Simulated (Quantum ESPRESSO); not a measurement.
# The valence band of TlClO3 as photoemission sees it, part 6 of 19

Wanted: projected DOS of TlClO3, weighted into photoemission and X-ray emission spectra, at several levels of theory.

Quantum ESPRESSO 7.5; DFT, PBEsol, plane waves, ultrasoft GBRV pseudopotentials, scalar-relativistic (the session's first sound run).

So far. Step 5 (The base run: bands): At this level the gap is 4.20 eV on the path. Step 5 (The base run: bands): The path shows an indirect gap of 4.20 eV (valence top between Γ and T, conduction bottom at L). The least direct gap is 4.31 eV.

## Step 6: With spin–orbit coupling: self-consistent run

This step: DFT, PBEsol, plane waves, norm-conserving PseudoDojo pseudopotentials, with spin-orbit coupling (Quantum ESPRESSO 7.5).

Spin–orbit coupling splits and shifts levels of heavy atoms, so the bands are solved again with spinors.

The input, scf.in:

```
&control
  calculation = 'scf'
  prefix = 'pes'
  outdir = './tmp'
  pseudo_dir = './pp'
  tprnfor = .true.
  tstress = .true.
/
&system
  ibrav = 0
  nat = 5
  ntyp = 3
  ecutwfc = 84.0
  ecutrho = 336.0
  occupations = 'smearing'
  nbnd = 66
  smearing = 'fd'
  degauss = 0.00147
  noncolin = .true.
  lspinorb = .true.
/
&electrons
  conv_thr = 3e-08
  mixing_beta = 0.5
  electron_maxstep = 120
/
ATOMIC_SPECIES
Tl 204.3800 Tl.upf
Cl 35.4500 Cl.upf
O 15.9990 O.upf
CELL_PARAMETERS angstrom
 3.058187764 1.765645529 2.908599315
 -3.058187764 1.765645529 2.908599315
 0.000000000 -3.531291058 2.908599315
ATOMIC_POSITIONS crystal
Tl 0.999344000 0.999344000 0.999344000
Cl 0.511158000 0.511158000 0.511158000
O 0.444228000 0.841042000 0.444228000
O 0.444228000 0.444228000 0.841042000
O 0.841042000 0.444228000 0.444228000
K_POINTS automatic
6 6 6 0 0 0
```

On the command line:

```bash
$ OMP_NUM_THREADS=1 mpirun -n 4 pw.x -nk 4 -in scf.in > scf.out
```

The log of the run:

```text
[banner, memory and clock lines left out]
Program PWSCF v.7.5 starts

          URL

     Message from routine setup:
     using ibrav=0 with symmetry is DISCOURAGED, use correct ibrav instead

     G-vector sticks info

     bravais-lattice index     =            0
     lattice parameter (alat)  =       8.6454  a.u.
     unit-cell volume          =     635.9155 (a.u.)^3
     number of atoms/cell      =            5
     number of atomic types    =            3
     number of electrons       =        38.00
     number of Kohn-Sham states=           66
     kinetic-energy cutoff     =      84.0000  Ry
     charge density cutoff     =     336.0000  Ry
     scf convergence threshold =      3.0E-08
     mixing beta               =       0.5000
     number of iterations used =            8  plain     mixing
     Exchange-correlation= PBESOL
                           (   1   4  10   8   0   0   0)
     Non magnetic calculation with spin-orbit

     celldm(1)=   8.645361  celldm(2)=   0.000000  celldm(3)=   0.000000
     celldm(4)=   0.000000  celldm(5)=   0.000000  celldm(6)=   0.000000

     crystal axes: (cart. coord. in units of alat)
               a(1) = (   0.668467   0.385940   0.635769 )
               a(2) = (  -0.668467   0.385940   0.635769 )
               a(3) = (   0.000000  -0.771879   0.635769 )

     reciprocal axes: (cart. coord. in units 2 pi/alat)
               b(1) = (  0.747980  0.431847  0.524299 )
               b(2) = ( -0.747980  0.431847  0.524299 )
               b(3) = (  0.000000 -0.863693  0.524299 )

     PseudoPot. # 1 for Tl read from file:
     ./pp/Tl.upf
     Pseudo is Norm-conserving + core correction, Zval = 13.0
     Generated using ONCVPSP code by D. R. Hamann
     Using radial grid of 2130 points, 10 beta functions with:
                l(1) =   0
                l(2) =   0
                l(3) =   1
                l(4) =   1
                l(5) =   1
                l(6) =   1
                l(7) =   2
                l(8) =   2
                l(9) =   2
               l(10) =   2

     PseudoPot. # 2 for Cl read from file:
     ./pp/Cl.upf
     Pseudo is Norm-conserving + core correction, Zval =  7.0
     Generated using ONCVPSP code by D. R. Hamann
     Using radial grid of 1028 points, 10 beta functions with:
                l(1) =   0
                l(2) =   0
                l(3) =   1
                l(4) =   1
                l(5) =   1
                l(6) =   1
[...]
PseudoPot. # 3 for O  read from file:
     ./pp/O.upf
     Pseudo is Norm-conserving + core correction, Zval =  6.0
     Generated using ONCVPSP code by D. R. Hamann
     Using radial grid of  936 points,  8 beta functions with:
                l(1) =   0
                l(2) =   0
                l(3) =   1
                l(4) =   1
                l(5) =   1
                l(6) =   1
                l(7) =   2
                l(8) =   2

     atomic species   valence    mass     pseudopotential
     Tl               13.00   204.38000     Tl( 1.00)
     Cl                7.00    35.45000     Cl( 1.00)
     O                 6.00    15.99900     O ( 1.00)

      6 Sym. Ops. (no inversion) found

   Cartesian axes

     site n.     atom                  positions (alat units)
         1        Tl     tau(   1) = (   0.0000000  -0.0000000   1.9060570  )
         2        Cl     tau(   2) = (   0.0000000   0.0000000   0.9749359  )
         3        O      tau(   3) = (  -0.2652570   0.1531462   1.0995619  )
         4        O      tau(   4) = (   0.0000000  -0.3062924   1.0995619  )
         5        O      tau(   5) = (   0.2652570   0.1531462   1.0995619  )

     number of k points=    32  Fermi-Dirac smearing, width (Ry)=  0.0015
                       cart. coord. in units 2pi/alat
        k(    1) = (   0.0000000   0.0000000   0.0000000), wk =   0.0046296
        k(    2) = (   0.0000000  -0.1439489   0.0873832), wk =   0.0277778
        k(    3) = (   0.0000000  -0.2878977   0.1747664), wk =   0.0277778
        k(    4) = (   0.0000000   0.4318466  -0.2621496), wk =   0.0138889
        k(    5) = (  -0.1246634  -0.0719744   0.1747664), wk =   0.0277778
        k(    6) = (  -0.1246634  -0.2159233   0.2621496), wk =   0.0555556
        k(    7) = (  -0.1246634   0.5038210  -0.1747664), wk =   0.0555556
        k(    8) = (  -0.1246634   0.3598722  -0.0873832), wk =   0.0555556
        k(    9) = (  -0.1246634   0.2159233   0.0000000), wk =   0.0277778
        k(   10) = (  -0.2493267  -0.1439489   0.3495327), wk =   0.0277778
        k(   11) = (  -0.2493267   0.5757955  -0.0873832), wk =   0.0555556
        k(   12) = (  -0.2493267   0.4318466  -0.0000000), wk =   0.0277778
        k(   13) = (   0.3739901   0.2159233  -0.5242991), wk =   0.0138889
        k(   14) = (  -0.0000000  -0.0000000   0.2621496), wk =   0.0092593
        k(   15) = (  -0.0000000  -0.1439489   0.3495327), wk =   0.0277778
        k(   16) = (  -0.0000000   0.5757955  -0.0873832), wk =   0.0277778
[...]
k(   25) = (   0.4986535  -0.0000000  -0.2621496), wk =   0.0277778
        k(   26) = (   0.3739901   0.2159233  -0.2621496), wk =   0.0277778
        k(   27) = (  -0.0000000  -0.0000000   0.5242991), wk =   0.0092593
        k(   28) = (  -0.0000000   0.7197443   0.0873832), wk =   0.0277778
        k(   29) = (  -0.0000000   0.5757955   0.1747664), wk =   0.0277778
        k(   30) = (   0.6233169   0.3598722  -0.3495327), wk =   0.0277778
        k(   31) = (   0.6233169   0.2159233  -0.2621496), wk =   0.0277778
        k(   32) = (   0.0000000   0.0000000  -0.7864487), wk =   0.0046296

     Dense  grid:    66147 G-vectors     FFT dimensions: (  54,  54,  54)

     Initial potential from superposition of free atoms

     starting charge      37.9949, renormalised to      38.0000
     Starting wfcs are   50 randomized atomic wfcs +   16 random wfcs

     per-process dynamical memory:   236.5 Mb

     Self-consistent Calculation

     iteration #  1     ecut=    84.00 Ry     beta= 0.50
     Davidson diagonalization with overlap
     ethr =  1.00E-02,  avg # of iterations =  6.4

     total energy              =    -251.90403904 Ry
     estimated scf accuracy    <       1.19039344 Ry

     iteration #  2     ecut=    84.00 Ry     beta= 0.50
     Davidson diagonalization with overlap
     ethr =  3.13E-03,  avg # of iterations =  2.0

     total energy              =    -252.25550112 Ry
     estimated scf accuracy    <       0.43180167 Ry

     iteration #  3     ecut=    84.00 Ry     beta= 0.50
     Davidson diagonalization with overlap
     ethr =  1.14E-03,  avg # of iterations =  2.0

     total energy              =    -252.33162431 Ry
     estimated scf accuracy    <       0.00920330 Ry

     iteration #  4     ecut=    84.00 Ry     beta= 0.50
     Davidson diagonalization with overlap
     ethr =  2.42E-05,  avg # of iterations =  7.9

     total energy              =    -252.33343559 Ry
     estimated scf accuracy    <       0.00050912 Ry

     iteration #  5     ecut=    84.00 Ry     beta= 0.50
     Davidson diagonalization with overlap
     ethr =  1.34E-06,  avg # of iterations =  5.9

     total energy              =    -252.33353623 Ry
     estimated scf accuracy    <       0.00006048 Ry

     iteration #  6     ecut=    84.00 Ry     beta= 0.50
     Davidson diagonalization with overlap
     ethr =  1.59E-07,  avg # of iterations =  2.0

     total energy              =    -252.33354751 Ry
     estimated scf accuracy    <       0.00000585 Ry

     iteration #  7     ecut=    84.00 Ry     beta= 0.50
     Davidson diagonalization with overlap
     ethr =  1.54E-08,  avg # of iterations =  2.1

     total energy              =    -252.33354855 Ry
     estimated scf accuracy    <       0.00000087 Ry

     iteration #  8     ecut=    84.00 Ry     beta= 0.50
     Davidson diagonalization with overlap
     ethr =  2.29E-09,  avg # of iterations =  2.0

     End of self-consistent calculation

          k = 0.0000 0.0000 0.0000 (  8273 PWs)   bands (ev):

   -20.8959 -20.8959 -15.7445 -15.7445 -15.7278 -15.7278  -7.5429  -7.5429
    -7.1422  -7.1422  -7.1184  -7.1184  -4.9842  -4.9842  -4.9649  -4.9649
    -4.9125  -4.9125  -3.9600  -3.9600  -3.5894  -3.5894  -3.5575  -3.5575
     0.2502   0.2502   0.6063   0.6063   0.6279   0.6279   1.4736   1.4736
     1.4961   1.4961   2.5425   2.5425   2.5779   2.5779   8.0473   8.0473
     9.1974   9.1974   9.4891   9.4891  10.0698  10.0698  10.6102  10.6102
    11.1222  11.1222  13.2694  13.2694  13.2735  13.2735  13.7952  13.7952
    16.2183  16.2183  16.3048  16.3048  16.9292  16.9292  17.7417  17.7417
    18.8405  18.8405

          k = 0.0000-0.1439 0.0874 (  8261 PWs)   bands (ev):

   -20.8899 -20.8898 -15.7559 -15.7556 -15.7321 -15.7321  -7.5604  -7.5601
    -7.1407  -7.1383  -7.1162  -7.1152  -4.9796  -4.9789  -4.9647  -4.9477
    -4.9188  -4.9155  -3.9881  -3.9655  -3.5789  -3.5757  -3.4552  -3.4226
    -0.1955  -0.1893   0.5582   0.5590   0.8235   0.8262   1.5184   1.5185
     1.7479   1.7655   2.5669   2.5677   2.5832   2.5853   7.9017   7.9272
     9.0339   9.1311   9.4306   9.4591   9.8385   9.8517  10.3311  10.4130
    10.9544  11.0710  13.4320  13.4342  13.7151  13.7224  14.5460  14.6217
    15.6109  15.7155  16.2253  16.2449  16.4671  16.4833  18.0851  18.0875
    18.7211  18.7579

          k = 0.0000-0.2879 0.1748 (  8281 PWs)   bands (ev):

[...]
18.7461  18.7817

          k = 0.0000 0.4318-0.2621 (  8272 PWs)   bands (ev):

[...]
18.8323  18.8331

          k =-0.1247-0.0720 0.1748 (  8256 PWs)   bands (ev):

[...]
18.4948  18.5484

          k =-0.1247-0.2159 0.2621 (  8272 PWs)   bands (ev):

[...]
18.5880  18.6728

          k =-0.1247 0.5038-0.1748 (  8279 PWs)   bands (ev):

[...]
18.6510  18.6713

          k =-0.1247 0.3599-0.0874 (  8276 PWs)   bands (ev):

[...]
18.4958  18.5875

          k =-0.1247 0.2159 0.0000 (  8283 PWs)   bands (ev):

[...]
18.7303  18.7776

          k =-0.2493-0.1439 0.3495 (  8271 PWs)   bands (ev):

[...]
18.9043  18.9155

          k =-0.2493 0.5758-0.0874 (  8271 PWs)   bands (ev):

[...]
18.7287  18.8156

          k =-0.2493 0.4318-0.0000 (  8247 PWs)   bands (ev):

[...]
18.4915  18.5849

          k = 0.3740 0.2159-0.5243 (  8266 PWs)   bands (ev):

[...]
18.6988  18.6988

          k =-0.0000-0.0000 0.2621 (  8260 PWs)   bands (ev):

[...]
18.3968  18.4492

          k =-0.0000-0.1439 0.3495 (  8266 PWs)   bands (ev):

[...]
18.4246  18.4500

          k =-0.0000 0.5758-0.0874 (  8277 PWs)   bands (ev):

[...]
18.6628  18.6756

          k =-0.0000 0.4318-0.0000 (  8280 PWs)   bands (ev):

[...]
k =-0.0000 0.2879 0.0874 (  8283 PWs)   bands (ev):

[...]
k =-0.1247-0.0720 0.4369 (  8260 PWs)   bands (ev):

[...]
k =-0.1247 0.6478 0.0000 (  8262 PWs)   bands (ev):

[...]
k =-0.1247 0.5038 0.0874 (  8256 PWs)   bands (ev):

[...]
k =-0.1247 0.3599 0.1748 (  8271 PWs)   bands (ev):

[...]
k = 0.4987 0.2879-0.4369 (  8249 PWs)   bands (ev):

[...]
k = 0.4987 0.1439-0.3495 (  8262 PWs)   bands (ev):

[...]
k = 0.4987-0.0000-0.2621 (  8306 PWs)   bands (ev):

[...]
18.6584  18.7306

          k = 0.3740 0.2159-0.2621 (  8260 PWs)   bands (ev):

[...]
18.6304  18.6489

          k =-0.0000-0.0000 0.5243 (  8254 PWs)   bands (ev):

[...]
18.8209  18.8209

          k =-0.0000 0.7197 0.0874 (  8257 PWs)   bands (ev):

[...]
18.9212  18.9425

          k =-0.0000 0.5758 0.1748 (  8257 PWs)   bands (ev):

[...]
18.5454  18.5942

          k = 0.6233 0.3599-0.3495 (  8252 PWs)   bands (ev):

[...]
19.5760  19.8095

          k = 0.6233 0.2159-0.2621 (  8254 PWs)   bands (ev):

[...]
18.7933  18.8214

          k = 0.0000 0.0000-0.7864 (  8260 PWs)   bands (ev):

   -20.8308 -20.8308 -15.8143 -15.8143 -15.7980 -15.7980  -8.0132  -8.0132
    -7.1015  -7.1015  -7.0934  -7.0934  -4.9269  -4.9269  -4.9111  -4.9111
    -4.8933  -4.8933  -3.5678  -3.5678  -3.2158  -3.2158  -3.1918  -3.1918
     0.0338   0.0338   0.0703   0.0703   0.5718   0.5718   1.8876   1.8876
     1.9036   1.9036   2.7819   2.7819   3.0377   3.0377   6.9323   6.9323
     7.6624   7.6624   7.7737   7.7737   9.2065   9.2065   9.8355   9.8355
    10.0156  10.0156  13.8592  13.8592  15.1941  15.1941  15.5997  15.5997
    15.6252  15.6252  18.0241  18.0241  18.0398  18.0398  18.9975  18.9976
    20.0543  20.0544

     the Fermi energy is     4.7480 ev

!    total energy              =    -252.33354870 Ry
     estimated scf accuracy    <       0.00000002 Ry
     smearing contrib. (-TS)   =       0.00000000 Ry
     internal energy E=F+TS    =    -252.33354870 Ry

     The total energy is F=E-TS. E is the sum of the following terms:
     one-electron contribution =     -92.38890446 Ry
     hartree contribution      =      67.66792107 Ry
     xc contribution           =     -71.25315145 Ry
     ewald contribution        =    -156.35941386 Ry

     convergence has been achieved in   8 iterations

     Forces acting on atoms (cartesian axes, Ry/au):

     atom    1 type  1   force =    -0.00000000   -0.00000000    0.00254214
     atom    2 type  2   force =    -0.00000000   -0.00000000    0.01161248
     atom    3 type  3   force =     0.01098653   -0.00634308   -0.00471821
     atom    4 type  3   force =     0.00000000    0.01268616   -0.00471821
     atom    5 type  3   force =    -0.01098653   -0.00634308   -0.00471821

     Total force =     0.026285     Total SCF correction =     0.000092

     Computing stress (Cartesian axis) and pressure

          total   stress  (Ry/bohr**3)                   (kbar)     P=      -25.38
  -0.00020625  -0.00000000   0.00000000          -30.34       -0.00        0.00
  -0.00000000  -0.00020625   0.00000000           -0.00      -30.34        0.00
   0.00000000  -0.00000000  -0.00010508            0.00       -0.00      -15.46

     XML data file, charge density, pseudopotentials, collected wavefunctions

                                        0.00s GPU  (     310 calls)
```

The job ended after 2.6 min (4 MPI ranks of Arm Neoverse V2, shared host).

Numbers from this step:

| Property | Result |
| --- | --- |
| free energy | -3433.1728 eV |
| Fermi energy | 4.748 eV |
| pressure | -2.538 GPa |
| gap on the k-mesh | 3.895 eV |

The run ends at a pressure of -2.54 GPa, with forces up to 0.35 eV/Å.

(Continued in part 7 of 19.)

[Logs are printed without paths, hosts, clocks, repeated set-up lines and the standing remarks that a program may print on its own settings, such as how far it seeks lower states.]

[Hosts, paths, dates, database ids (printed as entryN), source tags and the programs' standing remarks are cut or masked in the printed files.]

[Maps of the electrostatic potential energy from the unnamed code leave out the sawtooth potential of an applied field or a dipole correction, so their vacuum need not be flat; work functions include it.]

[Peak lists hold at most the 14 tallest peaks of each spectrum; further lines can be left out.]
